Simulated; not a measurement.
# Muon sites in K2MgF4

Aim: the sites at which an implanted muon comes to rest in K2MgF4, and what a muon-spin experiment would see there. The muon is a hydrogen atom in the runs.

Main program and level: unnamed code; DFT, PBE, plane-wave PAW, PAW set soft_2, spin-polarised where the cell is neutral, scalar-relativistic.

## 1. The structure

The cell holds 15 atoms: 4 K, 2 Mg, 8 F and 1 H. Its edges and angles: a = 3.954 Å, b = 7.131 Å, c = 7.907 Å, α = 73.9°, β = 90.0°, γ = 106.1°. It derives from K2MgF4. Nearest the centre at fractional (0.244, 0.479, 0.136): H15 at 0.00 Å, F9 at 2.24 Å, K1 at 2.30 Å, F10 at 2.32 Å, F7 at 2.42 Å, K3 at 2.43 Å, K4 at 2.51 Å, F11 at 3.14 Å. The cell carries charge +1.

## 2. Start at (0.244, 0.479, 0.136), cell charge +1

The muon is put into a void, 2.24 Å from the nearest atom. The cell has one electron fewer, as for a bare positive muon.

input.yaml

```yaml
crystal:
  lattice:
    - [0.0, -3.95355416, 0.0]
    - [1.97677708, 1.97677708, -6.56015122]
    - [7.90710832, 0.0, 0.0]
  atoms:
    - { symbol: K, position: [0.6476623, 0.2953246, 0.17616885] }
    - { symbol: K, position: [0.6476623, 0.2953246, 0.67616885] }
    - { symbol: K, position: [0.3523377, 0.7046754, 0.32383115] }
    - { symbol: K, position: [0.3523377, 0.7046754, 0.82383115] }
    - { symbol: Mg, position: [0.0, 0.0, 0.0] }
    - { symbol: Mg, position: [0.0, 0.0, 0.5] }
    - { symbol: F, position: [0.84752808, 0.69505616, 0.07623596] }
    - { symbol: F, position: [0.84752808, 0.69505616, 0.57623596] }
    - { symbol: F, position: [0.15247192, 0.30494384, 0.42376404] }
    - { symbol: F, position: [0.15247192, 0.30494384, 0.92376404] }
    - { symbol: F, position: [0.0, 0.0, 0.25] }
    - { symbol: F, position: [0.0, 0.0, 0.75] }
    - { symbol: F, position: [0.5, 0.0, 0.0] }
    - { symbol: F, position: [0.5, 0.0, 0.5] }
    - { symbol: H, position: [0.24394, 0.47924, 0.13599] }
total_charge: 1
kpoints:
  mp_grid: { grid: [3, 2, 2] }
scf:
  lower_state_search: "off"
  occupations: { method: fermi_dirac, width: 0.02 }
hamiltonian:
  xc: pbe
output:
  efg:
    contact_densities: true
    quadrupole_moments_barn: { K: 0.0603, Mg: 0.1994 }
  forces: true
# [... lines on directions and stored grids left out ...]
relax:
  f_tol: 0.03
  max_steps: 35
```

The run is started by

```sh
> dft run input.yaml --threads 2 --pin off --max-ram 5120MiB --backend cpu --events-out ev --progress --plain --runs-dir out
```

Numbers of over 12 decimals in the logs are rounded to 6 here.

The program printed:

```text
Engine: dft, aarch64-unknown-linux-gnu
Pseudopotentials: kind: paw
Pseudopotential: K, paw, valence charge 9, recommended cutoff 420 eV (normal), K.paw
Pseudopotential: Mg, paw, valence charge 10, recommended cutoff 420 eV (normal), Mg.paw
Pseudopotential: F, paw, valence charge 7, recommended cutoff 420 eV (normal), F.paw
Pseudopotential: H, paw, valence charge 1, recommended cutoff 420 eV (normal), H.paw
Functional definition: PBE
  parameter kappa = 0.804
  parameter beta = 0.066725
  exchange = pbe_x(kappa = kappa, mu = beta*pi^2/3)
  correlation = pbe_c(beta = beta)
Crystal: 15 atoms, lattice volume = 205.078 Å³
Basis set: ecut = 420 eV, 4013 PW (Γ), exchange–correlation on 54×96×108 points (8 copies of the dense FFT grid, shifted against one another)
Bands: 71, of which v1, the nominal top of the filled ones, is band 56 counted from 1 (55 counted from 0)
Symmetry: 1 space group operations
Space group: P1 (ITA 1), of the structure as read, at distance tolerance 5.9e-5 Å
k-points: 8 of 12 (time reversal used)
Non-local potential: K, projectors of the file, l = 0: 3, l = 1: 2, l = 2: 2
Non-local potential: Mg, projectors of the file, l = 0: 3, l = 1: 2, l = 2: 1
Non-local potential: F, projectors of the file, l = 0: 2, l = 1: 2, l = 2: 1
Non-local potential: H, projectors of the file, l = 0: 2, l = 1: 1
PAW form: soft (Blöchl's): semilocal exchange-correlation on the pseudo side does not see the compensation charge
PAW one-centre angular grid: K, 110 points (default); XC on 64 Gauss nodes
PAW one-centre angular grid: Mg, 110 points (default); XC on 64 Gauss nodes
PAW one-centre angular grid: F, 110 points (default); XC on 64 Gauss nodes
PAW one-centre angular grid: H, 110 points (default); XC on 64 Gauss nodes
Initial density: superposition of atomic densities (neutral atoms scaled as one to the charged cell's electrons: chi_scale 0, normalization atom), corrected by the library's trained network
Initial wavefunctions: pseudopotential atomic-orbital guess
Functional: x = pbe(κ = 0.804, μ = 0.219515), c = pbe(β = 0.066725)
SCF iter   1: F=—  HF=-16505.494178 eV  |F-HF|=—  |Δ(HF+E_count)|=         —  Δρ=4.69e-2  dr2=7.84e0  ethr=1.77e-3  ⟨swp⟩=6.5  Hψ=2470  notcnv=0  defer=30
preconditioner: auto → Resta (q_TF=auto, 2.467 Å⁻¹)  ε∞=2.8  [insulator: Δε(μ)=3.378 eV  Ē_g=19.073 eV  σ=0.020 eV  W_gap=1.00  n_scr=60 (ndim 8)  ℏωp=25.4 eV  f_vac=0.086  D(μ)=0.00/eV (n_scr^D=0)  ε∞_Penn≈2.8]
SCF iter   2: F=—  HF=-16503.314916 eV  |F-HF|=—  |Δ(HF+E_count)|=    2.18e0  Δρ=2.40e-2  dr2=1.12e0  ethr=1.77e-3  ⟨swp⟩=3.0  Hψ=1004  notcnv=0  defer=77
SCF iter   3: F=—  HF=-16502.994704 eV  |F-HF|=—  |Δ(HF+E_count)|=   3.20e-1  Δρ=1.29e-2  dr2=3.61e-1  ethr=9.97e-4  ⟨swp⟩=3.1  Hψ=953  notcnv=0  defer=77
[...]
NSCF: frozen V_eff on 8 k-points
[...]
SCF converged after 4 iterations
Free energy (F): -16507.662029 eV
Harris-Foulkes:  -16507.662029 eV  (|F-HF|=6.56e-9)
Internal energy: -16507.662029 eV  (E = F + TS)
E sigma→0 (E₀):  -16507.662029 eV
Fermi energy:    5.555494 eV
[...]
--- Forces (eV/Å), atoms counted from 1 ---
  atom   1  K     -0.00139146     0.00216705     0.00534981
  atom   2  K     -0.00136866     0.00160236     0.00144572
  atom   3  K     -0.00190323    -0.00269481     0.00200261
  atom   4  K      0.00082458     0.00113720    -0.00052625
  atom   5  Mg    -0.00181947     0.00102412     0.00588627
  atom   6  Mg     0.00296722     0.00017485    -0.00015838
  atom   7  F      0.00163895     0.00187134    -0.00193483
  atom   8  F     -0.00003908     0.00062031     0.00029926
[...]
atom  12  F     -0.00182115     0.00105174    -0.00272670
  atom  13  F      0.00177986     0.00122709    -0.00232767
  atom  14  F     -0.00153167     0.00017771    -0.00132278
  atom  15  H     -0.00214104    -0.00356224     0.00361357
  max |Σ_I F_I| component: 6.35e-5 eV/Å
--- PAW observables at the nuclei: V_zz in 10²¹ V/m², potentials from the cell's mean, atoms counted from 1 ---
[...]
atom  14  F  V_zz =    +5.588019   η = 0.3885   by run symmetry: allowed
            electrostatic potential = -736.450452 V   contact ρ = 3126.002508 e/Å³
  atom  15  H  V_zz =    +0.967247   η = 0.1093   by run symmetry: allowed
            electrostatic potential = -35.551107 V   contact ρ = 2.233683 e/Å³
--- Band table (eV; the first three rows and the last of 8) ---
  k-point 0: bands = [... 52 lower, 1.9477, 1.9551, 2.0601, 2.3308, 8.7631, 11.4208, 11.5931, 11.9805, ... 11 higher]
  k-point 1: bands = [... 52 lower, 1.8807, 2.0568, 2.0970, 2.2637, 9.4005, 10.2508, 11.8996, 12.2710, ... 11 higher]
  k-point 2: bands = [... 52 lower, 1.8722, 1.9639, 2.0541, 2.3173, 9.5816, 10.4400, 11.5191, 11.8460, ... 11 higher]
  k-point 7: bands = [... 52 lower, 1.9837, 2.1022, 2.1470, 2.2639, 10.3213, 11.5069, 11.9489, 12.1920, ... 11 higher]
--- Relaxed structure (31 steps of the walk, 28 accepted, 0 SCFs on fresh bases) ---
  F+E_penalty+E_count = -16507.66202921 eV   max|allowed force component| = 6.987e-3 eV/Å
  atoms:
    - { symbol: K, position: [0.560366, 0.249309, 0.142472] }
    - { symbol: K, position: [0.576991, 0.284347, 0.689207] }
    - { symbol: K, position: [0.280804, 0.700525, 0.350869] }
    - { symbol: K, position: [0.274362, 0.679204, 0.825012] }
    - { symbol: Mg, position: [-0.073726, -0.017053, -0.00731894] }
    - { symbol: Mg, position: [-0.084287, -0.036717, 0.507716] }
    - { symbol: F, position: [0.770076, 0.669737, 0.063256] }
    - { symbol: F, position: [0.771679, 0.674954, 0.598848] }
    - { symbol: F, position: [0.657684, 0.461525, 0.347176] }
    - { symbol: F, position: [0.077608, 0.284406, 0.923802] }
    - { symbol: F, position: [-0.075538, -0.019210, 0.253615] }
    - { symbol: F, position: [-0.060838, 0.00911582, 0.736266] }
    - { symbol: F, position: [0.414341, -0.040923, 0.00112084] }
    - { symbol: F, position: [0.441945, 0.015404, 0.489373] }
    - { symbol: H, position: [0.712474, 0.564617, 0.214575] }
```

It took 3.2 min on 2 threads of Arm Neoverse V1, shared host; peak memory 0.54 GiB; 6.2 min of CPU time.

The steps of the relaxation (22 of 31):

```tsv
step	energy less that of the first step (eV)	largest force component (eV/Å)
1	0.0000	1.0779
2	-0.7202	1.1228
4	-2.4126	2.8927
5	-3.6766	1.0720
7	-3.9459	1.1859
8	-4.0725	0.2164
10	-4.1593	0.1470
11	-4.1751	0.5897
12	-4.2128	0.9286
14	-4.4466	0.3099
15	-4.5739	0.5183
17	-4.6216	0.1643
18	-4.6304	0.2589
20	-4.6458	0.0412
21	-4.6485	0.1813
22	-4.6648	0.1708
24	-4.7108	0.2140
25	-4.7385	0.1211
27	-4.7385	0.1214
28	-4.7384	0.2028
30	-4.7439	0.0066
31	-4.7439	0.0070
```

Relaxation steps 6, 26, 28 were tried and not accepted.

The atoms that moved most (Å):

```tsv
atom	dx	dy	dz	length
F9	-0.296	-1.688	-1.027	1.998
H15	0.790	-1.684	-0.560	1.942
K1	-0.357	0.254	0.302	0.532
F13	-0.072	0.258	0.268	0.379
Mg6	-0.012	0.261	0.241	0.355
K3	0.206	0.275	0.027	0.344
F7	-0.153	0.256	0.166	0.341
F8	0.139	0.260	0.132	0.323
```

Final coordinates:

```cif
data_structure
_symmetry_space_group_name_H-M 'P 1'
_symmetry_Int_Tables_number 1
_cell_length_a 3.9536
_cell_length_b 7.1310
_cell_length_c 7.9071
_cell_angle_alpha 73.906
_cell_angle_beta 90.000
_cell_angle_gamma 106.094
_cell_volume 205.08
loop_
_atom_site_label
_atom_site_type_symbol
_atom_site_fract_x
_atom_site_fract_y
_atom_site_fract_z
_atom_site_occupancy
K1 K 0.56037 0.24931 0.14247 1
K2 K 0.57699 0.28435 0.68921 1
K3 K 0.28080 0.70052 0.35087 1
K4 K 0.27436 0.67920 0.82501 1
Mg5 Mg 0.92627 0.98295 0.99268 1
Mg6 Mg 0.91571 0.96328 0.50772 1
F7 F 0.77008 0.66974 0.06326 1
F8 F 0.77168 0.67495 0.59885 1
F9 F 0.65768 0.46152 0.34718 1
F10 F 0.07761 0.28441 0.92380 1
F11 F 0.92446 0.98079 0.25362 1
F12 F 0.93916 0.00912 0.73627 1
F13 F 0.41434 0.95908 0.00112 1
F14 F 0.44195 0.01540 0.48937 1
H15 H 0.71247 0.56462 0.21457 1
```

Nearest to the muon at the end: F 1.08 Å, F 1.21 Å, K 2.39 Å, K 2.55 Å, Mg 2.90 Å, F 2.96 Å. The second moment of the nuclear dipoles gives a zero-field width Δ of 1.564 μs⁻¹; so close to fluorine the signal oscillates rather than decays.

With ¹⁹F at 1.08 Å and ¹⁹F at 1.21 Å as the nearest spin-1/2 nuclei, the zero-field signal is simulated from their dipoles alone.

Zero field, powder, muon with the nuclei of the cluster table alone, static positions. The muon polarisation, P(t) by time:

time (μs), muon polarisation, P(t) and a bar:
```
      0.0       1.00 ##############################
      0.5       0.53 ###############
      1.0       0.13 ###
      1.5       0.51 ###############
      2.0       0.61 ##################
      2.5       0.28 ########
      3.0       0.37 ##########
      3.5       0.44 #############
      4.0       0.16 ####
      4.5       0.34 #########
      5.0       0.72 #####################
      5.5       0.35 ##########
      6.0       0.04 
      6.5       0.57 ################
      7.0       0.77 #######################
      7.5       0.24 ######
      8.0       0.19 #####
      8.5       0.57 ################
      9.0       0.45 #############
      9.5       0.31 #########
     10.0       0.53 ###############
     10.5       0.38 ##########
     11.0       0.18 ####
     11.5       0.69 ####################
     12.0       0.92 ############################
     12.5       0.32 #########
     13.0       0.17 ####
     13.5       0.69 ####################
     14.0       0.61 ##################
     14.5       0.19 #####
     15.0       0.32 #########
```

The relaxation ends 316 meV an atom lower, with a largest force component of 0.0070 eV/Å.

## 3. Start at (0.244, 0.479, 0.136), neutral cell

The muon is put into a void, 2.24 Å from the nearest atom. The cell keeps the electron, as for muonium.

input.yaml: that of step 2 with these lines changed.

```diff
@@ -20,4 +20,5 @@
     - { symbol: F, position: [0.5, 0.0, 0.5] }
-    - { symbol: H, position: [0.24394, 0.47924, 0.13599] }
-total_charge: 1
+    - { symbol: H, position: [0.24394, 0.47924, 0.13599], spin: 0.8 }
+magnetization:
+  spin_polarized: true
 kpoints:
```

The program printed:

```text
[...]
Crystal: 15 atoms, lattice volume = 205.078 Å³
Basis set: ecut = 420 eV, 4013 PW (Γ), exchange–correlation on 54×96×108 points (8 copies of the dense FFT grid, shifted against one another)
Bands: 72, of which v1, the nominal top of the filled ones, is band 57 counted from 1 (56 counted from 0)
Symmetry: 1 space group operations
[...]
k-points: 8 of 12 (time reversal used)
[...]
Starting moments: Σ|m| = 0.8 μB on 1 of 15 sites
[...]
SCF iter   1: F=—  HF=-16514.643390 eV  |F-HF|=—  |Δ(HF+E_count)|=         —  Δρ=8.67e-2 (↑7.75e-2 ↓8.67e-2)  dr2=5.14e1  dr2_m=1.45e-1  M=0.878 μB ∫|m|=0.907 μB  β_m=0.30  ethr=3.10e-3  ⟨swp⟩=8.2  Hψ=5170  notcnv=0  defer=33
[...]
spin=Collinear: Resta preconditioning applied to the charge; magnetization (m = ρ↑ − ρ↓) channel mixes plain (no charge-response kernel on spin).
[...]
--- Relaxed structure (5 steps of the walk, 5 accepted, 0 SCFs on fresh bases) ---
  F+E_penalty+E_count = -16500.17805215 eV   max|allowed force component| = 4.360e-3 eV/Å
  atoms:
    - { symbol: K, position: [0.643419, 0.286241, 0.177105] }
    - { symbol: K, position: [0.648414, 0.296259, 0.677534] }
    - { symbol: K, position: [0.352642, 0.704714, 0.333594] }
    - { symbol: K, position: [0.352256, 0.703942, 0.814485] }
    - { symbol: Mg, position: [-0.00187785, -0.00433529, 0.000569224] }
    - { symbol: Mg, position: [0.000949231, 0.00133235, 0.500970] }
    - { symbol: F, position: [0.845557, 0.690547, 0.079795] }
    - { symbol: F, position: [0.846823, 0.693075, 0.575737] }
    - { symbol: F, position: [0.153368, 0.306178, 0.431818] }
    - { symbol: F, position: [0.151939, 0.303303, 0.916927] }
    - { symbol: F, position: [0.0009946, 0.00140633, 0.250523] }
    - { symbol: F, position: [-0.00294175, -0.00645664, 0.751555] }
    - { symbol: F, position: [0.498413, -0.00375326, 0.00137641] }
    - { symbol: F, position: [0.500700, 0.000835147, 0.500088] }
    - { symbol: H, position: [0.253284, 0.505951, 0.123913] }
[key lines of the parts left out:]
SCF converged after 6 iterations
Magnetization: 1.0000 μB (57.0000 up, 56.0000 down)
Free energy (F): -16500.178052 eV
Fermi energy:    5.194347 eV
```

Elapsed: 62 s, on 2 threads; peak memory 0.63 GiB; 2 min of CPU time.

The steps of the relaxation:

```tsv
step	energy less that of the first step (eV)	largest force component (eV/Å)
1	0.0000	0.3628
2	-0.0241	0.3086
3	-0.0474	0.0827
4	-0.0507	0.0356
5	-0.0510	0.0044
```

The atoms that moved most (Å):

```tsv
atom	dx	dy	dz	length
H15	-0.043	0.016	-0.175	0.181
K3	0.077	-0.001	0.000	0.077
K4	-0.075	-0.001	0.005	0.076
F9	0.066	-0.001	-0.008	0.067
K1	-0.011	-0.001	0.060	0.061
F10	-0.057	-0.001	0.011	0.058
F12	0.000	-0.001	0.042	0.042
F7	0.019	-0.001	0.030	0.035
```

The relaxed structure:

```cif
data_structure
_symmetry_space_group_name_H-M 'P 1'
_symmetry_Int_Tables_number 1
_cell_length_a 3.9536
_cell_length_b 7.1310
_cell_length_c 7.9071
_cell_angle_alpha 73.906
_cell_angle_beta 90.000
_cell_angle_gamma 106.094
_cell_volume 205.08
loop_
_atom_site_label
_atom_site_type_symbol
_atom_site_fract_x
_atom_site_fract_y
_atom_site_fract_z
_atom_site_occupancy
K1 K 0.64342 0.28624 0.17710 1
K2 K 0.64841 0.29626 0.67753 1
K3 K 0.35264 0.70471 0.33359 1
K4 K 0.35226 0.70394 0.81449 1
Mg5 Mg 0.99812 0.99566 0.00057 1
Mg6 Mg 0.00095 0.00133 0.50097 1
F7 F 0.84556 0.69055 0.07980 1
F8 F 0.84682 0.69307 0.57574 1
F9 F 0.15337 0.30618 0.43182 1
F10 F 0.15194 0.30330 0.91693 1
F11 F 0.00099 0.00141 0.25052 1
F12 F 0.99706 0.99354 0.75156 1
F13 F 0.49841 0.99625 0.00138 1
F14 F 0.50070 0.00084 0.50009 1
H15 H 0.25328 0.50595 0.12391 1
```

Nearest to the muon at the end: F 2.32 Å, F 2.42 Å, K 2.43 Å, K 2.43 Å, F 2.43 Å, K 2.45 Å. The cell keeps 1.00 μB; muon coupling A_iso 4662 MHz.

## 4. Start at (0.674, 0.848, 0.038), cell charge +1

The muon is put 1.41 Å from its nearest atom, a rough guess at a bonding site. The cell has one electron fewer, as for a bare positive muon.

input.yaml: that of step 3 with these lines changed.

```diff
@@ -20,5 +20,4 @@
     - { symbol: F, position: [0.5, 0.0, 0.5] }
-    - { symbol: H, position: [0.24394, 0.47924, 0.13599], spin: 0.8 }
-magnetization:
-  spin_polarized: true
+    - { symbol: H, position: [0.67376, 0.84753, 0.03812] }
+total_charge: 1
 kpoints:
@@ -35,3 +34,2 @@
   forces: true
-# [... lines on directions and stored grids left out ...]
 relax:
```

The program printed:

```text
[...]
Crystal: 15 atoms, lattice volume = 205.078 Å³
Basis set: ecut = 420 eV, 4013 PW (Γ), exchange–correlation on 54×96×108 points (8 copies of the dense FFT grid, shifted against one another)
Bands: 71, of which v1, the nominal top of the filled ones, is band 56 counted from 1 (55 counted from 0)
Symmetry: 1 space group operations
[...]
k-points: 8 of 12 (time reversal used)
[...]
SCF iter   1: F=—  HF=-16504.864584 eV  |F-HF|=—  |Δ(HF+E_count)|=         —  Δρ=3.08e-2  dr2=1.84e0  ethr=1.77e-3  ⟨swp⟩=6.8  Hψ=2470  notcnv=0  defer=41
[...]
SCF iter   8: F=-16504.180856 eV  HF=-16504.180854 eV  |F-HF|=1.60e-6  |Δ(HF+E_count)|=   1.73e-6  Δρ=3.21e-5  dr2=1.70e-6  ethr=2.01e-8  ⟨swp⟩=4.0  Hψ=1857  notcnv=0
SCF 1 converged in 8 iterations: F = -16504.180856 eV  dr2 = 1.70e-6
[...]
electrostatic potential = -34.437511 V   contact ρ = 2.359500 e/Å³
--- Relaxed structure (9 steps of the walk, 8 accepted, 0 SCFs on fresh bases) ---
  F+E_penalty+E_count = -16507.64176978 eV   max|allowed force component| = 2.845e-2 eV/Å
  atoms:
    - { symbol: K, position: [0.666464, 0.299489, 0.186497] }
    - { symbol: K, position: [0.664276, 0.307836, 0.661321] }
    - { symbol: K, position: [0.333857, 0.699452, 0.359770] }
    - { symbol: K, position: [0.332963, 0.702480, 0.789710] }
    - { symbol: Mg, position: [0.057912, 0.036825, -0.00922221] }
    - { symbol: Mg, position: [0.00941115, 0.012432, 0.497041] }
    - { symbol: F, position: [0.763489, 0.690500, 0.076387] }
    - { symbol: F, position: [0.842674, 0.703870, 0.574174] }
    - { symbol: F, position: [0.163470, 0.315556, 0.419086] }
    - { symbol: F, position: [0.194164, 0.323473, 0.92241885053] }
    - { symbol: F, position: [0.015248, 0.00219014, 0.242176] }
    - { symbol: F, position: [0.016432, 0.00685131, 0.755539] }
    - { symbol: F, position: [0.501228, -0.047959, 0.012122] }
    - { symbol: F, position: [0.509354, 0.010930, 0.497415] }
    - { symbol: H, position: [0.602818, 0.783606, 0.053685] }
[key lines of the parts left out:]
SCF converged after 7 iterations
Free energy (F): -16507.641770 eV
Fermi energy:    5.702624 eV
```

It took 49 s on 2 threads; peak memory 0.5 GiB; 91 s of CPU time.

Relaxation path:

```tsv
step	energy less that of the first step (eV)	largest force component (eV/Å)
1	0.0000	6.2474
2	-2.0664	3.6701
3	-3.1327	1.6178
4	-3.3465	0.9348
5	-3.4370	0.2418
6	-3.4579	0.0948
7	-3.4602	0.0621
8	-3.4602	0.0558
9	-3.4609	0.0284
```

Relaxation step 8 was tried and not accepted.

The atoms that moved most (Å):

```tsv
atom	dx	dy	dz	length
H15	-0.003	0.154	0.419	0.447
F13	0.001	-0.100	0.315	0.330
F7	-0.008	0.323	0.030	0.325
Mg5	0.000	-0.156	-0.242	0.288
K4	-0.274	0.072	0.014	0.284
K3	0.274	0.063	0.034	0.283
F10	0.026	-0.128	-0.122	0.179
K2	-0.093	-0.041	-0.082	0.130
```

Nearest to the muon at the end: F 1.02 Å, F 1.33 Å, Mg 2.11 Å, K 2.48 Å, K 2.49 Å, F 2.68 Å. The second moment of the nuclear dipoles gives a zero-field width Δ of 1.656 μs⁻¹; so close to fluorine the signal oscillates rather than decays.

(Continued in part 2 of 2.)

[Logs are printed without paths, hosts, clocks, repeated set-up lines and the standing remarks that a program may print on its own settings, such as how far it seeks lower states.]

[Hosts, paths, dates, database ids (printed as entryN), source tags and the programs' standing remarks are cut or masked in the printed files.]
